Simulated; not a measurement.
## Bands by layer and vacuum level of the (100) face of bcc Cs (6-atom slab)

Wanted: the bands by layer, the work function or ionisation potential, and valence spectra of the (100) face of bcc Cs (6-atom slab). Spin–orbit coupling is left out of the bands unless a step names it.

Main program and level: unnamed code; DFT, PBEsol, plane-wave PAW, default files, scalar-relativistic.

## 1. Set-up

The cell holds 6 atoms: 6 Cs. Its edges and angles: a = 6.067 Å, b = 6.067 Å, c = 28.168 Å, α = 90.0°, β = 90.0°, γ = 90.0°. It derives from Cs. How the cell was made: stoichiometric; both faces alike. Regions: L1, 1 atom (1 Cs); L2, 1 atom (1 Cs); L3, 1 atom (1 Cs); rest, 3 atoms (3 Cs). Vacuum lies along c.

## 2. Relaxing the atoms

Levels and vacuum steps follow bond lengths, so the atoms are relaxed first. 2 atoms are held to stand for the bulk.

The input, input.yaml:

```yaml
crystal:
  lattice:
    - [6.067, 0.0, 0.0]
    - [0.0, 6.067, 0.0]
    - [0.0, 0.0, 28.1675]
  atoms:
    - { symbol: Cs, position: [1.0, 1.0, 0.769237597] }
    - { symbol: Cs, position: [0.5, 0.5, 0.661542558] }
    - { symbol: Cs, position: [1.0, 1.0, 0.553847519] }
    - { symbol: Cs, position: [0.5, 0.5, 0.446152481] }
    - { symbol: Cs, position: [1.0, 1.0, 0.338457442] }
    - { symbol: Cs, position: [0.5, 0.5, 0.230762403] }
kpoints:
  mp_grid: { grid: [6, 6, 1] }
scf:
  occupations: { method: fermi_dirac, width: 0.05 }
  n_extra_bands: 8
hamiltonian:
  xc: pbesol
  pseudopotentials: { kind: paw }
output:
  forces: true
  write_potential: true
  volumetric_format: []
relax:
  f_tol: 0.03
  max_steps: 45
  constraints: [{ sites: [2, 3] }]
```

Launch:

```
$ dft run input.yaml --threads 4 --pin off --max-ram 10240MiB --backend cpu --events-out ev --progress --plain --runs-dir out
```

Numbers of over 12 decimals in the logs are rounded to 6 here.

The log of the run:

```text
scf.n_extra_bands = 8 over 27 filled bands (N_el = 54.0): the run solves 35 bands
Engine: dft, x86_64-unknown-linux-gnu
Pseudopotentials: kind: paw
Pseudopotential: Cs, paw, valence charge 9, recommended cutoff 420 eV (normal), Cs.paw
Functional definition: PBEsol
  exchange = pbesol_x
  correlation = pbesol_c
Crystal: 6 atoms, lattice volume = 1036.803 Å³
Basis set: ecut = 420 eV, 20259 PW (Γ), exchange–correlation on 90×90×384 points (8 copies of the dense FFT grid, shifted against one another)
Bands: 35, of which v1, the nominal top of the filled ones, is band 27 counted from 1 (26 counted from 0)
Symmetry: 16 space group operations
Space group: P4/nmm (ITA 129), of the structure as read, at distance tolerance 1.0e-4 Å
k-points: 10 of 36
Non-local potential: Cs, projectors of the file, l = 0: 3, l = 1: 2, l = 2: 2, l = 3: 2
PAW form: soft (Blöchl's): semilocal exchange-correlation on the pseudo side does not see the compensation charge
PAW frozen core: Cs, regenerated for the run's functional, and the local potential with it (the file was generated under x = pbe(κ = 0.804, μ = 0.219515), c = pbe(β = 0.066725))
PAW one-centre angular grid: Cs, 194 points (default); XC on 64 Gauss nodes
Initial density: superposition of atomic densities (neutral atoms: chi_scale 0, normalization atom), corrected by the library's trained network
Initial wavefunctions: pseudopotential atomic-orbital guess
Functional: x = pbesol(κ = 0.804, μ = 0.123457), c = pbesol(β = 0.046)
SCF iter   1: F=—  HF=-33514.471939 eV  |F-HF|=—  |Δ(HF+E_count)|=         —  Δρ=1.15e-3  dr2=1.11e0  ethr=1.77e-3  ⟨swp⟩=15.2  Hψ=2222  notcnv=0
preconditioner: auto → LDOS  [metal: Δε(μ)=0.105 eV  Ē_g=1.324 eV  σ=0.050 eV  W_gap=0.46  n_scr=86 (ndim 8)  ℏωp=2.8 eV  f_vac=0.315  D(μ)=7.06/eV (n_scr^D=20)  β→1.0]
SCF iter   2: F=—  HF=-33514.415713 eV  |F-HF|=—  |Δ(HF+E_count)|=   5.62e-2  Δρ=2.92e-4  dr2=6.03e-3  ethr=1.77e-3  ⟨swp⟩=2.6  Hψ=457  notcnv=0
SCF iter   3: F=—  HF=-33514.416555 eV  |F-HF|=—  |Δ(HF+E_count)|=   8.42e-4  Δρ=1.59e-4  dr2=7.95e-4  ethr=1.12e-5  ⟨swp⟩=3.2  Hψ=775  notcnv=0
SCF iter   4: F=—  HF=-33514.416430 eV  |F-HF|=—  |Δ(HF+E_count)|=   1.25e-4  Δρ=4.41e-5  dr2=9.54e-5  ethr=1.47e-6  ⟨swp⟩=2.0  Hψ=555  notcnv=0
SCF iter   5: F=—  HF=-33514.416434 eV  |F-HF|=—  |Δ(HF+E_count)|=   3.74e-6  Δρ=2.17e-5  dr2=3.15e-5  ethr=1.77e-7  ⟨swp⟩=2.1  Hψ=632  notcnv=0
SCF iter   6: F=-33514.416430 eV  HF=-33514.416430 eV  |F-HF|=4.14e-7  |Δ(HF+E_count)|=   3.77e-6  Δρ=5.96e-6  dr2=1.05e-6  ethr=4.17e-8  ⟨swp⟩=15.2  Hψ=2973  notcnv=0
SCF 1 converged in 6 iterations: F = -33514.416430 eV  dr2 = 1.05e-6
  greatest PAW one-centre occupation: 0.931 electrons in one spin orbital (limit 2), on the Cs atom at site 3 (counted from 0), in its partial waves of l = 0
relax step   1: F+E_penalty+E_count = -33514.41642967 eV  Δ(F+E_penalty+E_count) = +0.000e0 eV  max|allowed force component| = 2.225e-2 eV/Å  Δτ_max = 0.0000 Å  (6 SCF iters, dr2 threshold 2.25e-5 eV, accepted)
Initial density: handed on by an earlier stage of this run
Initial wavefunctions: those handed on with the density
iter 1 solved again at ethr=1.94e-9 eV; its pass at ethr=3.10e-3 eV (dr2=1.05e-6 eV) is discarded
SCF iter   1: F=—  HF=-33514.416430 eV  |F-HF|=—  |Δ(HF+E_count)|=         —  Δρ=5.96e-6  dr2=1.05e-6  ethr=1.94e-9  ⟨swp⟩=1.0  Hψ=940  notcnv=0
preconditioner: auto → LDOS  [metal: Δε(μ)=0.043 eV  Ē_g=1.327 eV  σ=0.050 eV  W_gap=0.21  n_scr=86 (ndim 8)  ℏωp=2.8 eV  f_vac=0.309  D(μ)=7.60/eV (n_scr^D=30)  β→1.0]
SCF iter   2: F=—  HF=-33514.416430 eV  |F-HF|=—  |Δ(HF+E_count)|=   8.98e-8  Δρ=3.25e-6  dr2=4.17e-7  ethr=1.94e-9  ⟨swp⟩=2.0  Hψ=571  notcnv=0
SCF iter   3: F=-33514.416430 eV  HF=-33514.416430 eV  |F-HF|=2.17e-8  |Δ(HF+E_count)|=   3.95e-8  Δρ=1.17e-6  dr2=6.55e-8  ethr=1.85e-10  ⟨swp⟩=11.5  Hψ=2881  notcnv=0
SCF 2 converged in 3 iterations: F = -33514.416430 eV  dr2 = 6.55e-8
relax step   2: F+E_penalty+E_count = -33514.41642995 eV  Δ(F+E_penalty+E_count) = -2.814e-7 eV  max|allowed force component| = 2.225e-2 eV/Å  Δτ_max = 0.0000 Å  (3 SCF iters, accepted)
NSCF: frozen V_eff on 10 k-points
the band table was solved once a step of the walk had ended and its energy, with any forces and stress, was formed, with the checks that follow a solve (2218 applications of the Hamiltonian). They found nothing against the state; the energy, forces and stress were not computed again (output.eigenvalues in the input reference)
WARN: The output density's exchange-correlation potential varies sharply where the density is thin. Do not read a vacuum level from v_tot or v_xc, or from such a field of the output density. On a cell that repeats whose density bears no net charge and no dipole along the vacuum's axis use v_es (v_loc + v_h of the components); under efield.dipole_correction with no amplitude use v_es + v_field, which holds any externa [...]
SCF converged after 3 iterations
Free energy (F): -33514.416430 eV
Harris-Foulkes:  -33514.416430 eV  (|F-HF|=2.17e-8)
Internal energy: -33514.355190 eV  (E = F + TS)
E sigma→0 (E₀):  -33514.385810 eV
Entropy (-TS):   -0.061240 eV (-10.207 meV/atom)
Fermi energy:    0.804505 eV
--- Per-component energies (eV) ---
  E_band       = -632.124473
  E_kinetic    = 844.857308
  E_local      = -6725.857808  (includes V_loc(G=0)·N_el)
  E_nonlocal   = 187.657318
  E_hartree    = 2968.340056
  E_xc         = -1026.894674
  E_vxc        = -744.403797  (∫ρ·V_xc dr)
  E_paw        = -29901.434512  (= ΣΔE_a)
  E_vpaw       = -131.064297  (= ΣTr[D̂ρ^β])
  E_aug_tail   = -0.000008  (compensation charges beyond the density's cutoff)
  E_ewald      = 138.112170
  E_core_change = 0.864960  (= ΣΔE_core)
  E_smearing   = -0.061240  (= −TS)
  E_closure    = -0.000000  (closes the sum)
  Σ components = -33514.416430   (vs F -33514.416430, Δ=0.00e0)
--- Forces (eV/Å), atoms counted from 1 ---
  atom   1  Cs     0.00000000     0.00000000     0.00237943
  atom   2  Cs     0.00000000     0.00000000    -0.02225435
  atom   3  Cs     0.00000000     0.00000000     0.01005699
  atom   4  Cs    -0.00000000     0.00000000    -0.01005699
  atom   5  Cs    -0.00000000     0.00000000     0.02225435
  atom   6  Cs     0.00000000     0.00000000    -0.00237943
  max |Σ_I F_I| component: 2.60e-18 eV/Å
--- Band table (eV; the first three rows and the last of 10) ---
  k-point 0: bands = [... 23 lower, -9.7345, -0.7992, -0.5031, -0.0336, 0.5393, 1.0521, 1.3870, 1.5138, ... 4 higher]
  k-point 1: bands = [... 23 lower, -9.7360, -0.6446, -0.3589, 0.0934, 0.6453, 1.1444, 1.4680, 1.5040, ... 4 higher]
  k-point 2: bands = [... 23 lower, -9.7349, -0.2082, 0.0437, 0.4320, 0.8766, 1.1096, 1.1691, 1.5143, ... 4 higher]
  k-point 9: bands = [... 23 lower, -9.7387, 0.9478, 0.9478, 1.2667, 1.2667, 1.6704, 1.6704, 1.7088, ... 4 higher]
--- Relaxed structure (2 steps of the walk, 2 accepted, 0 SCFs on fresh bases) ---
  F+E_penalty+E_count = -33514.41642995 eV   max|allowed force component| = 2.225e-2 eV/Å
  atoms:
    - { symbol: Cs, position: [1.0, 1.0, 0.769238] }
    - { symbol: Cs, position: [0.5, 0.5, 0.661543] }
    - { symbol: Cs, position: [1.0, 1.0, 0.553847519] }
    - { symbol: Cs, position: [0.5, 0.5, 0.446152481] }
    - { symbol: Cs, position: [1.0, 1.0, 0.338457] }
    - { symbol: Cs, position: [0.5, 0.5, 0.230762] }
```

Run time: 9.8 s. Hardware: 4 threads of Intel Xeon 6975P-C (Granite Rapids), shared host; peak memory 1.6 GiB.

Hardly anything moved in the relaxation; the energy changed by under 0.2 meV an atom.

This step gave:

```
free energy               : -33514.4164 eV
energy at zero smearing   : -33514.3858 eV
smearing term TS          : 0.06124 eV
Fermi energy              : 0.8045 eV
symmetry operations       : 16
work function, upper face : 2.001 eV
work function, lower face : 2.001 eV
```

(Continued in part 2 of 2.)

[Logs are printed without paths, hosts, clocks, repeated set-up lines and the standing remarks that a program may print on its own settings, such as how far it seeks lower states.]

[Hosts, paths, dates, database ids (printed as entryN), source tags and the programs' standing remarks are cut or masked in the printed files.]

[Maps of the electrostatic potential energy from the program leave out the sawtooth potential of an applied field or a dipole correction, so their vacuum need not be flat; work functions include it.]
